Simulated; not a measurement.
**How many bands does the GW gap of InAgTe2 (I-42d) need?**

Aim: see how the G0W0 gap of InAgTe2 (I-42d) on PBE moves with empty bands and screening cutoff, and what each rung costs.

Main program and level: unnamed code; G0W0 on PBE, plane waves, PAW.

Most raw output is cut from this account.

In doubt: one-shot GW on d or f shells is unsure (steps 2, 3, 4, 5, 6, 7), so the values of those runs are not to be relied on.

## 1. The structure

It takes space group I-42d (No. 122, tetragonal). Conventional cell: a = 6.467 Å, b = 6.467 Å, c = 12.633 Å, α = 90.00°, β = 90.00°, γ = 90.00°. Nearest to In lie 4 Te at 2.80 Å. Nearest to Ag lie 4 Te at 2.75 Å. Te has 2 Ag at 2.75 Å and 2 In at 2.80 Å nearest. Farther neighbours and most contacts between anions are not listed.

Geometry: measured cell, ions relaxed with PBE. The runs that relaxed it are not among those shown. Spin-orbit coupling is left out unless a step names it. The default PAW set here is soft_2. Its files were made with PBE.

## 2. 163 empty bands, screening to 42 eV

G0W0 replaces the xc potential by the self-energy, built once from these orbitals. Only a window of levels is corrected, while the sums run over the empty bands that the input names.

input.yaml

```yaml
crystal:
  lattice:
    - [-3.2336, 3.2336, 6.31655]
    - [3.2336, -3.2336, 6.31655]
    - [3.2336, 3.2336, -6.31655]
  atoms:
    - { symbol: In, position: [0.5, 0.5, 0.0] }
    - { symbol: In, position: [0.25, 0.75, 0.5] }
    - { symbol: Ag, position: [0.0, 0.0, 0.0] }
    - { symbol: Ag, position: [0.75, 0.25, 0.5] }
    - { symbol: Te, position: [0.375, 0.3681084196, 0.4931084196] }
    - { symbol: Te, position: [0.6318915804, 0.125, 1.0068915804] }
    - { symbol: Te, position: [0.875, 0.8818915804, 0.5068915804] }
    - { symbol: Te, position: [0.1181084196, 0.625, -0.0068915804] }
kpoints:
  mp_grid: { grid: [4, 4, 4] }
hamiltonian:
  xc: pbe
scf:
  occupations: { method: fixed }
gw:
  n_empty_bands: 163
  ecut_chi: 42
  qp_bands: [v2, c2]
  qp_kpoints: band_edges
  screening: { model: contour_deformation }
```

Command:

```bash
$ dft run input.yaml --threads 24 --pin off --max-ram 82944MiB --backend cuda --events-out ev --progress --plain --runs-dir out --devices 1 --max-vram 78GiB
```

Wall time 8.9 s (1 × NVIDIA GB200 (shared by 2 runs) with 24 threads of Arm Neoverse V2, shared host); peak memory 1.6 GiB; 28 s of CPU time.

Numbers from this step:

```
bands summed                                 : 227
RPA ε∞ on this mesh (eigenvalues)            : 75.77, 75.77, 298.6
plane waves in the screening matrix          : 179
q-points in the mesh                         : 64
G0W0 gap on the mesh                         : 0.6088 eV
k of the valence top                         : 0, 0, 0
k of the conduction bottom                   : 0, 0, 0
starting gap on the mesh                     : 0.1673 eV
Z at the valence top                         : 0.7152
Z at the conduction bottom                   : 0.7349
least direct G0W0 gap on the computed points : 0.6088 eV
```

The gap on the mesh goes from 0.17 eV to 0.61 eV, a correction of +0.44 eV. The program marks an edge row as in doubt. Between the two edge states, bare exchange in place of the xc potential would open the gap by 5.37 eV, and correlation takes back 4.93 eV.

## 3. 461 empty bands, screening to 84 eV

Bands and screening cutoff are moved together, since each hides the error of the other.

Changes to input.yaml since step 2:

```diff
@@ -21,4 +21,4 @@
 gw:
-  n_empty_bands: 163
-  ecut_chi: 42
+  n_empty_bands: 461
+  ecut_chi: 84
   qp_bands: [v2, c2]
```

It took 23 s on 1 × NVIDIA GB200 (shared by 2 runs) with 24 threads; peak memory 2.6 GiB.

Numbers from this step:

```
bands summed                                 : 525
RPA ε∞ on this mesh (eigenvalues)            : 75.64, 75.64, 298.0
plane waves in the screening matrix          : 445
q-points in the mesh                         : 64
G0W0 gap on the mesh                         : 0.5956 eV
k of the valence top                         : 0, 0, 0
k of the conduction bottom                   : 0, 0, 0
starting gap on the mesh                     : 0.1673 eV
Z at the valence top                         : 0.7106
Z at the conduction bottom                   : 0.7330
least direct G0W0 gap on the computed points : 0.5956 eV
```

Against the run with 4×4×4 mesh, 163 empty bands, screening to 42 eV, the gap moves by −0.013 eV.

## 4. 993 empty bands, screening to 140 eV

Changes to input.yaml since step 3:

```diff
@@ -21,4 +21,4 @@
 gw:
-  n_empty_bands: 461
-  ecut_chi: 84
+  n_empty_bands: 993
+  ecut_chi: 140.0
   qp_bands: [v2, c2]
```

Wall time 86 s (1 × NVIDIA GB200 (shared by 2 runs) with 24 threads); peak memory 5.2 GiB.

Numbers from this step:

```
bands summed                                 : 1057
RPA ε∞ on this mesh (eigenvalues)            : 75.60, 75.60, 297.8
plane waves in the screening matrix          : 1009
G0W0 gap on the mesh                         : 0.5630 eV
k of the valence top                         : 0, 0, 0
k of the conduction bottom                   : 0, 0, 0
starting gap on the mesh                     : 0.1673 eV
least direct G0W0 gap on the computed points : 0.5630 eV
```

Against the run with 4×4×4 mesh, 461 empty bands, screening to 84 eV, the gap moves by −0.03 eV.

## 5. Changing the k mesh: 2×2×2 mesh, 461 empty bands, screening to 84 eV

A second mesh at equal bands and cutoff isolates the sampling error. Bands and cutoff differ from the step before, so it is read against an earlier run that matches them.

Changes to input.yaml since step 4:

```diff
@@ -15,3 +15,3 @@
 kpoints:
-  mp_grid: { grid: [4, 4, 4] }
+  mp_grid: { grid: [2, 2, 2] }
 hamiltonian:
@@ -21,4 +21,4 @@
 gw:
-  n_empty_bands: 993
-  ecut_chi: 140.0
+  n_empty_bands: 461
+  ecut_chi: 84
   qp_bands: [v2, c2]
```

Elapsed: 3.6 s, on 1 × NVIDIA GB200 (shared by 2 runs) with 24 threads; peak memory 1.7 GiB; 8.6 s of CPU time.

This step gave:

| Quantity | Value |
| --- | --- |
| bands summed | 525 |
| RPA ε∞ on this mesh (eigenvalues) | 528.4, 528.4, 2525 |
| plane waves in the screening matrix | 445 |
| G0W0 gap on the mesh | 0.5507 eV |
| k of the valence top | 0, 0, 0 |
| k of the conduction bottom | 0, 0, 0 |
| starting gap on the mesh | 0.1553 eV |
| least direct G0W0 gap on the computed points | 0.5507 eV |

Against the run with 4×4×4 mesh, 461 empty bands, screening to 84 eV, the gap moves by −0.04 eV.

## 6. Changing the frequency model: 4×4×4 mesh, 461 empty bands, screening to 84 eV, plasmon pole

A plasmon pole stands in for the full frequency dependence of the screening; this run shows what that costs in accuracy.

Changes to input.yaml since step 5:

```diff
@@ -15,3 +15,3 @@
 kpoints:
-  mp_grid: { grid: [2, 2, 2] }
+  mp_grid: { grid: [4, 4, 4] }
 hamiltonian:
@@ -25,2 +25,2 @@
   qp_kpoints: band_edges
-  screening: { model: contour_deformation }
+  screening: { model: godby_needs }
```

Wall time 18 s (1 × NVIDIA GB200 (shared by 2 runs) with 24 threads); peak memory 3.4 GiB; 2.3 min of CPU time.

This step gave:

```
bands summed                                 : 525
plasmon-pole fit frequency                   : 25.85 eV
RPA ε∞ on this mesh (eigenvalues)            : 75.64, 75.64, 298.0
plane waves in the screening matrix          : 445
G0W0 gap on the mesh                         : 0.6636 eV
k of the valence top                         : 0, 0, 0
k of the conduction bottom                   : 0, 0, 0
starting gap on the mesh                     : 0.1673 eV
least direct G0W0 gap on the computed points : 0.6636 eV
```

Against the run with 4×4×4 mesh, 461 empty bands, screening to 84 eV, the gap moves by +0.07 eV.

## 7. Changing the files: 4×4×4 mesh, 461 empty bands, screening to 84 eV, hard PAW files

Other atomic data (hard PAW) test the pseudisation: the cutoff goes from 420 to 710 eV and the valence electrons from 128 to 144, which opens shells that were frozen.

Changes to input.yaml since step 6:

```diff
@@ -18,2 +18,3 @@
   xc: pbe
+  pseudopotentials: { kind: paw, source: dft }
 scf:
@@ -25,2 +26,2 @@
   qp_kpoints: band_edges
-  screening: { model: godby_needs }
+  screening: { model: contour_deformation }
```

Wall time 38 s (1 × NVIDIA GB200 (shared by 2 runs) with 24 threads); peak memory 3.7 GiB; 1.7 min of CPU time.

Numbers from this step:

- bands summed: 533
- RPA ε∞ on this mesh (eigenvalues): 75.18, 75.18, 293.7
- plane waves in the screening matrix: 445
- G0W0 gap on the mesh: 0.5985 eV
- k of the valence top: 0, 0, 0
- k of the conduction bottom: 0, 0, 0
- starting gap on the mesh: 0.1682 eV
- least direct G0W0 gap on the computed points: 0.5985 eV

Against the run with 4×4×4 mesh, 461 empty bands, screening to 84 eV, the gap moves by +0.003 eV.

## 8. Side by side

Times are wall times on 1 × NVIDIA GB200 (shared by 2 runs) with 24 threads of Arm Neoverse V2, shared host, good to a factor of about two.

```tsv
mesh	files	frequency	bands summed	cutoff (eV)	start (eV)	G0W0 (eV)	time	host memory (GiB)
4×4×4	default PAW	contour deformation	227	42	0.167	0.609	8.9 s	1.6
4×4×4	default PAW	contour deformation	525	84	0.167	0.596	23 s	2.6
4×4×4	default PAW	contour deformation	1057	140	0.167	0.563	86 s	5.2
2×2×2	default PAW	contour deformation	525	84	0.155	0.551	3.6 s	1.7
4×4×4	default PAW	plasmon pole	525	84	0.167	0.664	18 s	3.4
4×4×4	hard PAW	contour deformation	533	84	0.168	0.598	38 s	3.7
```

The parts of the quasiparticle energy at the two band edges (eV; QP = start + Σx + Σc − Vxc):

```tsv
run	edge	start	Σx	Σc	Vxc	Z	QP
227 bands	valence top	7.81	-19.83	2.12	-17.80	0.72	7.90
227 bands	conduction bottom	7.98	-10.59	-2.81	-13.93	0.73	8.50
525 bands	valence top	7.81	-19.83	1.78	-17.80	0.71	7.55
525 bands	conduction bottom	7.98	-10.59	-3.17	-13.93	0.73	8.15
1057 bands	valence top	7.81	-19.83	1.61	-17.80	0.71	7.38
1057 bands	conduction bottom	7.98	-10.59	-3.37	-13.93	0.73	7.94
```

## 9. What came out

- 227 bands, 42 eV: 0.609 eV
- 525 bands, 84 eV: 0.596 eV
- 1057 bands, 140 eV: 0.563 eV
- estimated limit in bands and cutoff: 0.53 eV
- mesh and start: 4×4×4, PBE

In words: A line in one over the bands through the two highest rungs gives 0.53 eV, −0.03 eV from the top rung; the pair below gives 0.59 eV, so the estimate is still falling. The rungs stand 0.08 eV (227 bands), 0.06 eV (525 bands) and 0.03 eV (1057 bands) from it. From 227 to 1057 bands the gap moves by −0.05 eV while the time grows 9.7-fold. Σc changes by −0.52 eV at the valence top and −0.56 eV at the conduction bottom, so the levels themselves move more than the gap between them. On the 2×2×2 mesh in place of 4×4×4 the gap differs by −0.04 eV, of which −0.01 eV is already in the start. The plasmon-pole model gives +0.07 eV against contour deformation, 16 % of the correction. Hard PAW files move the gap by +0.003 eV at equal bands and cutoff, +0.001 eV of it in the start. The 4×4×4 mesh is coarse for this cell (its supercell is 31 Å along the shortest edge). The RPA ε∞ on it, from the PBE start, is 75.60 and 297.83; such meshes misread the long-range screening, most where the gap is narrow. With atoms this heavy and so narrow a gap, spin-orbit coupling can invert the bands. These scalar-relativistic gaps are then model values, not to be set against experiment, and a spin-orbit change taken from DFT can't simply be added. On this mesh the RPA ε∞ passes 90, more than nearly any semiconductor shows; a coarse mesh does this where one point with a narrow direct gap carries much weight. The screening is then too strong, and the G0W0 gap should not be taken as the material's. A d shell, filled or nearly so, lies near the gap. One-shot GW converges very slowly in bands there, not always from below, and on a semilocal start the gap tends to come out low; starts rich in exact exchange can overshoot instead.

[Paths, hosts, dates, memory and timing lines, banners, echoed tables and standing remarks are left out of the program output.]

[Logs are printed without paths, hosts, clocks, repeated set-up lines and the standing remarks that a program may print on its own settings, such as how far it seeks lower states.]

[Runs of the session that timed out or met a known fault of the program may be left out.]

[Cells called generated may have been cut or substituted from an entry of the Crystallography Open Database or the Materials Project.]

[Hosts, paths, dates, database ids (printed as entryN), source tags and the programs' standing remarks are cut or masked in the printed files.]
